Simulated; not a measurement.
## From HSE06 to G0W0: Diamond (Fd-3m, 2 atoms a cell)

Wanted: the gap of Diamond (Fd-3m, 2 atoms a cell) with a many-body correction, and the time that it takes.

Program: the unnamed code. Level of theory: HSE06, then G0W0 on it, plane waves, PAW. Results are calculated unless marked as measured.

**Experimental background.**

- Gap 5.47 eV: experimental band gap used as input; bulk crystal (quoted in “Enhanced Electron Emission Performance and Air‐Surface Stability in ScO‐Terminated Diamond for Thermionic Energy Converters”, 2024, pmc:11600692).

- Gap 5.5 eV: band gap, experimental literature value; bulk crystal (quoted in “Fermi level pinning by defects can explain the large reported carbon 1s binding energy variations in diamond”, 2019, arxiv:1902.02958).

### Step 1. Starting point

Symmetry: Fd-3m, No. 227, cubic system. The conventional cell has a = 3.567 Å, b = 3.567 Å, c = 3.567 Å, α = 90.00°, β = 90.00°, γ = 90.00°. Nearest to C lie 4 C at 1.54 Å.

Structure file:

```cif
data_structure
_symmetry_space_group_name_H-M 'Fd-3m:1'
_symmetry_Int_Tables_number 227
_cell_length_a 3.5667
_cell_length_b 3.5667
_cell_length_c 3.5667
_cell_angle_alpha 90.000
_cell_angle_beta 90.000
_cell_angle_gamma 90.000
_cell_volume 45.37
loop_
_atom_site_label
_atom_site_type_symbol
_atom_site_symmetry_multiplicity
_atom_site_Wyckoff_symbol
_atom_site_fract_x
_atom_site_fract_y
_atom_site_fract_z
_atom_site_occupancy
C1 C 8 b 0.00000 0.00000 0.50000 1
```

The cell and positions come from the Crystallography Open Database and are kept as given unless a step says otherwise.

The logs state that the PAW files were generated under PBE.

### Step 2. HSE06 levels on the mesh and at listed points

HSE06 mixes in a quarter of exact exchange at short range.

This step: DFT, HSE06, plane waves, PAW; PAW set soft_1.

input.yaml reads:

```yaml
crystal:
  lattice:
    - [0.0, 1.78337, 1.78337]
    - [1.78337, 0.0, 1.78337]
    - [1.78337, 1.78337, 0.0]
  atoms:
    - { symbol: C, position: [0.0, 0.0, 0.0] }
    - { symbol: C, position: [0.25, 0.25, 0.25] }
kpoints:
  mp_grid: { grid: [8, 8, 8] }
  band_path:
    path:
      - [0.0, 0.0, 0.0]
      - [0.5, 0.0, 0.5]
      - [0.625, 0.25, 0.625]
      - [0.375, 0.375, 0.75]
      - [0.5, 0.5, 0.5]
      - [0.5, 0.25, 0.75]
      - [0.35, 0.0, 0.35]
    npoints: 1
hamiltonian:
  xc: hse06
  pseudopotentials: { kind: paw, paw: { folder: soft_1 } }
scf:
  occupations: { method: fixed }
  n_extra_bands: 4
output:
  eigenvalues: true
```

Command:

```sh
$ dft run input.yaml --threads 3 --pin off --max-ram 92160MiB --backend cuda --events-out ev --progress --plain --runs-dir out --devices 1 --max-vram 13GiB
```

Numbers of over 12 decimals in the logs are rounded to 6 here.

The log of the run:

```text
scf.n_extra_bands = 4 over 4 filled bands (N_el = 8.0): the run solves 8 bands
GPUs: using 1 of 1 available (devices: 1).
Engine: dft, x86_64-unknown-linux-gnu
Pseudopotentials: kind: paw
Pseudopotential: C, paw, valence charge 4, recommended cutoff 420 eV (normal), soft_1/C.paw
Functional definition: HSE06
  parameter a = 0.25
  parameter omega = 0.11/bohr
  exchange = pbe_x - a*pbe_x_sr(omega) + a*exact_x_sr(omega)
  correlation = pbe_c
davidson cushion auto → on  (no smearing: the cushion is to keep the highest requested band from converging to the state above it; pin scf.eigensolver.cushion to override)
device memory: the entry about to start is reckoned to put 0.3 GiB on a device that reports 53.8 GiB free (of which the cap on the GPU budget leaves the run 13.0 GiB)
GPU FFT provider: cuFFT
GPU libraries: cuBLAS 13.8.2, cuFFT 12.4.0, cuSOLVER 12.3.4
Crystal: 2 atoms, lattice volume = 11.344 Å³
Basis set: ecut = 420 eV, 229 PW (Γ)
Bands: 8, of which v1, the nominal top of the filled ones, is band 4 counted from 1 (3 counted from 0)
Symmetry: 48 space group operations
Space group: Fd-3m (ITA 227), of the structure as read, at distance tolerance 2.2e-5 Å
k-points: 29 of 512
Non-local potential: C, projectors of the file, l = 0: 2, l = 1: 2, l = 2: 1
PAW form: soft (Blöchl's): semilocal exchange-correlation on the pseudo side does not see the compensation charge
PAW frozen core: C, regenerated for the run's functional, and the local potential with it (the file was generated under x = pbe(κ = 0.804, μ = 0.219515), c = pbe(β = 0.066725))
PAW one-centre angular grid: C, 110 points (default); XC on 64 Gauss nodes
Initial density: superposition of atomic densities (chi_scale 0.1, normalization cell)
Initial wavefunctions: pseudopotential atomic-orbital guess
GPU buffer pool allocated for 5832 grid points (all kernels)
GPU transforms: local potential and band sums: pruned to the plane-wave sphere, on 18×18×18
Functional: x = pbe(κ = 0.804, μ = 0.219515), c = pbe(β = 0.066725), warm-up for x = pbe(κ = 0.804, μ = 0.219515) + 0.25 (exact − pbe) at short range (hse, ω = 0.207870 Å⁻¹), c = pbe(β = 0.066725); HSE06 as pw.x's `hse` composes it (authors' and Libxc's form: `xc: wpbeh`)
SCF iter   1: F=—  HF=-502.165466 eV  |F-HF|=—  |Δ(HF+E_count)|=         —  Δρ=1.39e-1  dr2=1.55e0  ethr=1.00e-1  ⟨swp⟩=3.6  Hψ=835  notcnv=0
preconditioner: auto → none  [insulator: Δε(μ)=4.820 eV  Ē_g=19.620 eV  n_scr=0 (ndim 8)  ℏωp=31.2 eV  f_vac=0.000]
SCF iter   2: F=—  HF=-501.665249 eV  |F-HF|=—  |Δ(HF+E_count)|=   5.00e-1  Δρ=5.59e-2  dr2=2.19e-1  ethr=1.93e-2  ⟨swp⟩=2.0  Hψ=580  notcnv=0
iter 3 solved again at ethr=1.57e-5 eV; its pass at ethr=2.73e-3 eV (dr2=1.25e-3 eV) is discarded
SCF iter   3: F=-501.614272 eV  HF=-501.613722 eV  |F-HF|=5.51e-4  |Δ(HF+E_count)|=   5.15e-2  Δρ=5.59e-3  dr2=1.14e-3  ethr=1.57e-5  ⟨swp⟩=3.0  Hψ=1304  notcnv=0
eigensolver tolerance schedule: the retry pair's looser diagonalisation over-reported the residual by 0.10 of it (diagonalisation noise at 0.10 of the residual, at the tolerance the schedule requests for it); recorded, not acted on — ethr = c·dr2/N_el stays at c = 1.0e-1
SCF 1 stopped early in 3 iterations: F = -501.614272 eV  dr2 = 1.14e-3
  greatest PAW one-centre occupation: 0.646 electrons in one spin orbital (limit 2), on the C atom at site 1 (counted from 0), in its partial waves of l = 0
device memory: the entry about to start is reckoned to put 1.1 GiB on a device that reports 53.6 GiB free (of which the cap on the GPU budget leaves the run 13.0 GiB)
GPU FFT provider: cuFFT
GPU libraries: cuBLAS 13.8.2, cuFFT 12.4.0, cuSOLVER 12.3.4
Initial density: handed on by an earlier stage of this run
Initial wavefunctions: those handed on with the density
GPU buffer pool allocated for 5832 grid points (all kernels)
GPU transforms: local potential and band sums: pruned to the plane-wave sphere, on 18×18×18
Functional: x = pbe(κ = 0.804, μ = 0.219515) + 0.25 (exact − pbe) at short range (hse, ω = 0.207870 Å⁻¹), c = pbe(β = 0.066725); HSE06 as pw.x's `hse` composes it (authors' and Libxc's form: `xc: wpbeh`)
Exchange kernel: α = 0.2500, screened, ω = 0.2079 Å⁻¹, Wigner–Seitz truncation, v(0) = 1044.2968 eV·Å³, q-mesh 8×8×8, nearest image of the exchange supercell L = 20.18 Å, pair-density grid 12×12×12, without the augmentation charges, whose exchange is taken in its separable form by FFT convolution over the k-point mesh (sized by the pseudopotential files, 15×15×15 at the most), smooth part of the exact exchange by density-matrix convolution in up to 841.3 MiB of GPU memory as planned if the GPU has room (build and FFT work areas not counted)
Frozen-core exchange: fock
SCF iter   1: F=—  HF=-501.763614 eV  |F-HF|=—  |Δ(HF+E_count)|=         —  Δρ=1.51e-2  dr2=9.36e-3  ethr=1.43e-4  ⟨swp⟩=4.0  Hψ=982  notcnv=0
preconditioner: auto → none  [insulator: Δε(μ)=5.222 eV  Ē_g=22.200 eV  n_scr=0 (ndim 8)  ℏωp=31.2 eV  f_vac=0.000]
SCF iter   2: F=—  HF=-501.760679 eV  |F-HF|=—  |Δ(HF+E_count)|=   2.94e-3  Δρ=7.01e-3  dr2=1.76e-3  ethr=1.06e-4  ⟨swp⟩=2.0  Hψ=580  notcnv=0
SCF iter   3: F=—  HF=-501.762063 eV  |F-HF|=—  |Δ(HF+E_count)|=   1.38e-3  Δρ=1.37e-3  dr2=6.82e-5  ethr=2.08e-5  ⟨swp⟩=2.3  Hψ=590  notcnv=0
SCF iter   4: F=-501.762043 eV  HF=-501.762043 eV  |F-HF|=1.71e-7  |Δ(HF+E_count)|=   1.98e-5  Δρ=1.45e-4  dr2=1.72e-6  ethr=7.96e-7  ⟨swp⟩=2.0  Hψ=581  notcnv=0
SCF 2 stopped early in 4 iterations: F = -501.762043 eV  dr2 = 1.72e-6
  greatest PAW one-centre occupation: 0.649 electrons in one spin orbital (limit 2), on the C atom at site 1 (counted from 0), in its partial waves of l = 0
hybrid outer 1: dexx = +2.003e-3 eV, tail = 1.20e-5 eV
GPU FFT provider: cuFFT
GPU libraries: cuBLAS 13.8.2, cuFFT 12.4.0, cuSOLVER 12.3.4
GPU buffer pool allocated for 5832 grid points (all kernels)
GPU transforms: local potential and band sums: pruned to the plane-wave sphere, on 18×18×18
Exchange kernel: α = 0.2500, screened, ω = 0.2079 Å⁻¹, Wigner–Seitz truncation, v(0) = 1044.2968 eV·Å³, q-mesh 8×8×8, nearest image of the exchange supercell L = 20.18 Å, pair-density grid 12×12×12, without the augmentation charges, whose exchange is taken in its separable form by FFT convolution over the k-point mesh (sized by the pseudopotential files, 15×15×15 at the most), smooth part of the exact exchange by density-matrix convolution in up to 841.3 MiB of GPU memory as planned if the GPU has room (build and FFT work areas not counted)
Frozen-core exchange: fock
SCF iter   1: F=—  HF=-501.762071 eV  |F-HF|=—  |Δ(HF+E_count)|=         —  Δρ=8.66e-5  dr2=3.19e-7  ethr=7.50e-7  ⟨swp⟩=2.1  Hψ=585  notcnv=0
preconditioner: auto → none  [insulator: Δε(μ)=5.288 eV  Ē_g=22.202 eV  n_scr=0 (ndim 8)  ℏωp=31.2 eV  f_vac=0.000]
iter 2 solved again at ethr=6.19e-11 eV; its pass at ethr=3.00e-9 eV (dr2=4.95e-9 eV) is discarded
SCF iter   2: F=-501.762071 eV  HF=-501.762071 eV  |F-HF|=6.78e-9  |Δ(HF+E_count)|=   4.85e-8  Δρ=1.67e-5  dr2=9.90e-9  ethr=6.19e-11  ⟨swp⟩=2.2  Hψ=1357  notcnv=0
SCF 3 converged in 2 iterations: F = -501.762071 eV  dr2 = 9.90e-9
hybrid outer 2: dexx = +9.760e-8 eV, tail = 2.65e-8 eV, Δε = 2.10e-3 eV (about 1.26e-4 eV left of the loop's levels)
device memory: the entry about to start is reckoned to put 0.2 GiB on a device that reports 57.0 GiB free (of which the cap on the GPU budget leaves the run 13.0 GiB)
NSCF: frozen V_eff on 7 k-points
hybrid SCF converged: 2 outer / 6 inner (+3 warm-up), last move |dexx| = 9.76e-8 eV, tail = 2.65e-8 eV
Stability not checked: this state was not tested for a lower state beside it, because the functional holds exact exchange (a hybrid, or Hartree-Fock), whose exchange loop this test does not read (fock_operator; see scf.lower_state_search)
Free energy (F): -501.762071 eV
Frozen-core exchange: fock
Harris-Foulkes:  -501.762071 eV  (|F-HF|=6.78e-9)
Internal energy: -501.762071 eV  (E = F + TS)
E sigma→0 (E₀):  -501.762071 eV
Fermi energy:    12.726965 eV
--- Per-component energies (eV) ---
  E_band       = 23.047809
  E_kinetic    = 179.463206
  E_local      = -108.891870  (includes V_loc(G=0)·N_el)
  E_nonlocal   = 44.794307
  E_hartree    = 26.167824
  E_xc         = -77.378836
  E_vxc        = -94.591494  (∫ρ·V_xc dr)
  E_exx        = -18.297799  (= α·E_x^exact, valence–valence)
  E_paw        = -199.623145  (= ΣΔE_a)
  E_vpaw       = -13.466686  (= ΣTr[D̂ρ^β])
  E_aug_tail   = 0.000043  (compensation charges beyond the density's cutoff)
  E_ewald      = -347.961363
  E_core_change = -0.034436  (= ΣΔE_core)
  E_smearing   = -0.000000  (= −TS)
  E_closure    = 0.000000  (closes the sum)
  Σ components = -501.762071   (vs F -501.762071, Δ=0.00e0)
--- Band table (eV; the first three rows and the last of 29) ---
  k-point 0: bands = ["-10.8118", "12.7270", "12.7270", "12.7270", "19.7031", "19.7031", "19.7031", "27.9201"]
  k-point 1: bands = ["-10.3441", "10.1203", "12.0330", "12.0330", "20.6217", "20.6217", "21.0206", "28.3251"]
  k-point 2: bands = ["-8.9548", "5.5140", "10.8335", "10.8335", "22.0717", "22.0717", "22.3354", "29.3325"]
  k-point 28: bands = ["-0.5112", "-0.5112", "3.6890", "3.6890", "24.8835", "24.8835", "26.9535", "26.9535"]
```

Elapsed: 14 s, on 1 × NVIDIA H100 80GB HBM3 (shared by 6 runs) with 3 threads of AMD EPYC 7R13 (Zen 3), shared host; peak memory 1 GiB; 9.8 s of CPU time.

Numbers from this step:

| Property | Result |
| --- | --- |
| gap | 5.289 eV |
| valence top at | Γ |
| conduction bottom at | k = (0.000, 0.375, 0.375) |
| least direct gap | 6.976 eV |
| exact-exchange fraction | 0.25 |

Over mesh and listed points the gap is 5.289 eV, from k = Γ to k = (0.000, 0.375, 0.375). The least direct gap found is 6.976 eV, at k = Γ.

[end of part 1 of 2]

[Paths, hosts, dates, memory and timing lines, banners, echoed tables and standing remarks are left out of the program output.]

[Logs are printed without paths, hosts, clocks, repeated set-up lines and the standing remarks that a program may print on its own settings, such as how far it seeks lower states.]

[Runs of the session that timed out or met a known fault of the program may be left out.]

[Cells called generated may have been cut or substituted from an entry of the Crystallography Open Database or the Materials Project.]

[Hosts, paths, dates, database ids (printed as entryN), source tags and the programs' standing remarks are cut or masked in the printed files.]

[Where an RPA ε∞ is given, it is that of the G0W0 mesh and is not shown converged in it. Names of k-points follow the symmetry that the program found, which can be lower than the space group named. Band edges on a path are those of the sampled points; other points can move an edge, and change direct to indirect where valleys lie close.]

[Hybrid gaps are those of their k-mesh and are not shown converged in it.]
